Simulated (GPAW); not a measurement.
# Diamond: rise of the dielectric function over the RPA from a bootstrap long-range kernel, at zero frequency and below the direct edge

## What is wanted

Optical design with diamond in the ultraviolet needs the dielectric function in the transparent range. The random-phase approximation (RPA) supplies it cheaply but leaves out the attraction between the excited electron and its hole. That attraction moves absorption strength to lower energy and so raises the dielectric function below the edge. This memo estimates the rise when the attraction is represented by a kernel $-\alpha/q^2$, and asks whether the same kernel could bind an exciton.

Diamond has an indirect gap, but the optical-limit calculation contains vertical transitions only. "Edge" therefore means the least direct gap. The lattice vibrations of diamond carry no first-order infrared dipole, so the electronic constant at zero frequency is also the static one.

## The model

Let $\bar\chi$ be the density response without the long-range Coulomb term $v_0=4\pi/q^2$, and $\bar v$ the Coulomb interaction at the remaining reciprocal-lattice vectors. Then

$$\bar\chi=\chi_0+\chi_0(\bar v+f_{xc})\bar\chi,\qquad \varepsilon=1-v_0\bar\chi_{00}.$$

The first approximation is the form of the kernel: static, and proportional to $1/q^2$. The second is to let it act on the head alone, the element with both reciprocal-lattice vectors zero. The head then obeys $1/\bar\chi_{00}=1/\bar\chi_{RPA,00}-f_{xc}$ exactly, with the RPA local fields retained, and

$$\varepsilon-1=\frac{\varepsilon_{RPA}-1}{1-\dfrac{\alpha}{4\pi}(\varepsilon_{RPA}-1)}.$$

The bootstrap condition $f_{xc}=\varepsilon^{-1}(0)/\chi_0(0)$ fixes the strength without a fitted parameter. With $x=\varepsilon_{RPA}(0)-1$ and $x_0=\varepsilon_{IP}(0)-1$, where IP denotes independent particles (the tables write $\varepsilon_0$ for this constant), it reads

$$\frac{\alpha}{4\pi}=\frac{1}{\varepsilon(0)\,x_0}.$$

In atomic units $\alpha$ is a pure number. Inserting it in the previous formula gives

$$x_0\varepsilon^2-(x+x_0+xx_0)\,\varepsilon+x=0.$$

The larger root is the physical one. The product of the roots is $x/x_0$, close to one, so the other root lies below one, which a static dielectric constant cannot do.

If the independent-particle susceptibility in the kernel's denominator is replaced by the RPA one, $x_0\approx x$ and the condition becomes $(\varepsilon-1)^2=\varepsilon x$. This can be rearranged to

$$\varepsilon-\varepsilon_{RPA}=1-\frac{1}{\varepsilon}.$$

In this version the static rise is always less than one unit and approaches one for large $\varepsilon$.

| quantity | symbol | value | unit | origin |
| --- | --- | --- | --- | --- |
| origin of the cell | $\text{cell}$ | measured (diffraction) | – | structure |
| k-point mesh of the calculation | $\mathbf{k}$ | 24×24×24 | – | setting of the run |
| cutoff for local fields | $E_{LF}$ | 60 | eV | setting of the run |
| Lorentzian broadening of the spectrum | $\eta$ | 0.1 | eV | setting of the run |
| least direct gap on the mesh, scissors shift included | $E_g^{dir}$ | 6.556 | eV | computed [1] |
| scissors shift in both calculations | $\Delta$ | 1 | eV | chosen condition |
| static RPA dielectric constant with local fields | $\varepsilon_{RPA}(0)$ | 5.420 | – | computed [2] |
| photon energy below the edge | $E_b$ | 4.577 | eV | chosen condition |
| RPA ε₁ there | $\varepsilon_{RPA}(E_b)$ | 6.286 | – | computed [2] |
| static constant without local fields (independent particles) | $\varepsilon_{IP}(0)$ | 5.545 | – | computed [2] |

[1] Computed: GPAW 26.7.0, DFT, LDA, plane-wave PAW (GPAW data sets), scalar-relativistic, bands on a dense mesh at fixed density.

[2] Computed: GPAW 26.7.0, DFT, LDA, plane-wave PAW (GPAW data sets), scalar-relativistic, linear-response TDDFT, optical limit.

Starting structures of one or more of the runs were taken from the Crystallography Open Database.

## Static constant

The two susceptibilities are

$$x=5.420-1=4.420,\qquad x_0=5.545-1=4.545.$$

The simpler version, with $x_0\approx x$, gives

$$\varepsilon^{(1)}(0)=1+\frac{4.420}{2}+\sqrt{\frac{4.420^2}{4}+4.420}=6.260.$$

This is 0.840 above the RPA, as $1-1/\varepsilon$ requires.

With $x_0$ kept, the linear coefficient is

$$b=4.420+4.545+4.420\times4.545=29.05,$$

and the larger root is

$$\varepsilon(0)=\frac{29.05+\sqrt{29.05^2-4\times4.420\times4.545}}{2\times4.545}=6.236.$$

The static rise and the kernel strength follow:

$$\delta\varepsilon=6.236-5.420=0.816,\qquad \alpha=\frac{4\pi}{6.236\times4.545}=0.443.$$

## Below the edge

The chosen photon energy, 4.577 eV, lies 1.979 eV below the least direct gap. Keeping the static $\alpha$ and using the RPA value at this energy,

$$\varepsilon(E_b)=1+\frac{6.286-1}{1-0.443\times(6.286-1)/(4\pi)}=7.497.$$

The rise is now 1.211, larger than at zero frequency for two reasons of similar weight: the RPA susceptibility that the kernel enhances is itself larger, and the smaller denominator enhances it by a greater factor. With negligible absorption, the refractive index is

$$n(E_b)=\sqrt{7.497}=2.738.$$

A bound exciton would appear as a zero of the denominator below the edge. That requires

$$\varepsilon_c=1+\frac{4\pi}{0.443}=29.4.$$

The RPA value at 4.577 eV is far short of this. It increases towards the edge, but at a three-dimensional band edge it stays finite, and it would have to grow more than fourfold to meet the condition. No bound state is therefore expected from this kernel. This is an argument from the form of the edge and the weakness of the kernel; the spectrum up to the edge is not used here. Real diamond does have weakly bound excitons at its indirect gap, which a calculation with vertical transitions alone does not describe. A single static $\alpha$ could not produce a series of bound states in any case.

| step | symbol | value | unit |
| --- | --- | --- | --- |
| static RPA susceptibility | $x$ | 4.420 | – |
| independent-particle susceptibility | $x_0$ | 4.545 | – |
| static constant, bootstrap with ε₀ ≈ ε_RPA | $\varepsilon^{(1)}(0)$ | 6.260 | – |
| linear coefficient of the quadratic | $b$ | 29.05 | – |
| static constant, bootstrap with ε₀ kept | $\varepsilon(0)$ | 6.236 | – |
| strength of the kernel | $\alpha$ | 0.443 | – |
| rise over the RPA | $\delta\varepsilon$ | 0.816 | – |
| ε₁ at the chosen energy with the kernel | $\varepsilon(E_b)$ | 7.497 | – |
| refractive index there | $n(E_b)$ | 2.738 | – |
| RPA ε₁ needed for a bound exciton | $\varepsilon_c$ | 29.4 | – |

## How far the numbers can be trusted

| quantity | this estimate | held against | unit | estimate less reference |
| --- | --- | --- | --- | --- |
| static constant, against the full matrix solution with the kernel on all reciprocal-lattice vectors | 6.236 | 6.245 (a) | – | −0.0090 (−0.1 %) |
| static constant with ε₀ ≈ ε_RPA, same reference | 6.260 | 6.245 (a) | – | +0.015 (+0.2 %) |
| rise over the RPA | 0.816 | 0.825 (a) | – | −0.0090 (−1.1 %) |
| ε₁ below the edge | 7.497 | 7.509 (a) | – | −0.012 (−0.2 %) |

(a) Full calculation, as in [2].

The reference is a fuller calculation, not a measurement. It solves the full matrix equation with the kernel on all reciprocal-lattice vectors. Since the estimate takes its RPA input from the same level of theory, most of $\varepsilon(0)$ is already in the input. The fair test is the rise, which comes out 1.1 % too small.

The static miss of −0.0090 is small but exceeds the rounding of the working, which is about 0.001. The restriction to the head accounts for part of it. On the other vectors the kernel opposes the Coulomb term and weakens the local fields. If it has the same $-\alpha/q^2$ form there, it cancels a fraction $\alpha/4\pi$ of the Coulomb term, about 3.5 %. With the 60 eV cutoff and the few empty bands used here, local fields lower the static RPA constant by 0.125, so at most about 0.004 of that is restored, or some 0.005 once the kernel on the head has enlarged it. The sign is right, both here and below the edge, but the size covers only about half of the static miss. The remainder is not explained by this argument. Nor should the 0.125 be read as the converged local-field effect of diamond. The cutoff admits only the shortest reciprocal-lattice vectors, and with the bands held fixed, further vectors can only deepen the static lowering. No run with a higher cutoff or more bands is included here.

The simpler version errs the other way, by +0.015, because the smaller RPA constant in the denominator makes $\alpha$ too large. At this cutoff and with these bands, either version is adequate as a replacement for the matrix solution of the static constant. Stronger local fields would move $x$ further from $x_0$ and leave the kernel on the other vectors more to restore, so both misses could change.

The doubt about the real crystal is much larger, and the comparison cannot reveal it, because both sides share the LDA bands, the chosen 1 eV scissors shift, the local-field cutoff and the limited number of bands. An error of several per cent in $\varepsilon_{RPA}(0)$, some 0.3, would pass into $\varepsilon(0)$ at about its full size while hardly changing the rise, provided the independent-particle constant shifts with it. An error in the local fields alone changes $x$ but not $x_0$; it reaches the static constant somewhat enlarged, and the rise changes too. At 4.577 eV, with $\alpha$ held fixed, an error in the RPA value is enlarged about one and a half times.

The agreement therefore supports the closed form as a short cut to the matrix solution at the settings used, not the bootstrap kernel as a description of the material. A weaker kernel or a larger scissors shift would each lower the result. Runs with a higher cutoff and more bands would test the local fields; quasiparticle bands followed by a Bethe–Salpeter calculation would test the bands and the attraction separately. For design work, a measured index at the operating photon energy should take precedence over the computed 2.738.

Wall times in the study that this comes from, which may hold more runs than are used here (GPAW, LDA, C, 2 atoms, cutoff 450 eV), all on 1 thread of AMD EPYC 7R43 (Zen 3), shared host:

| run | k-mesh | local-field cutoff | runs | wall time |
| --- | --- | --- | --- | --- |
| SCF | 11×11×11 | – | 1 | 4.1 s |
| states at fixed density | 24×24×24 | – | 1 | 28 s |
| dielectric function | 24×24×24 | 60 eV | 2 | 5.8 to 6.1 s each |

Each time is that of one step. Some steps read the files of earlier runs, which need not all be listed here.
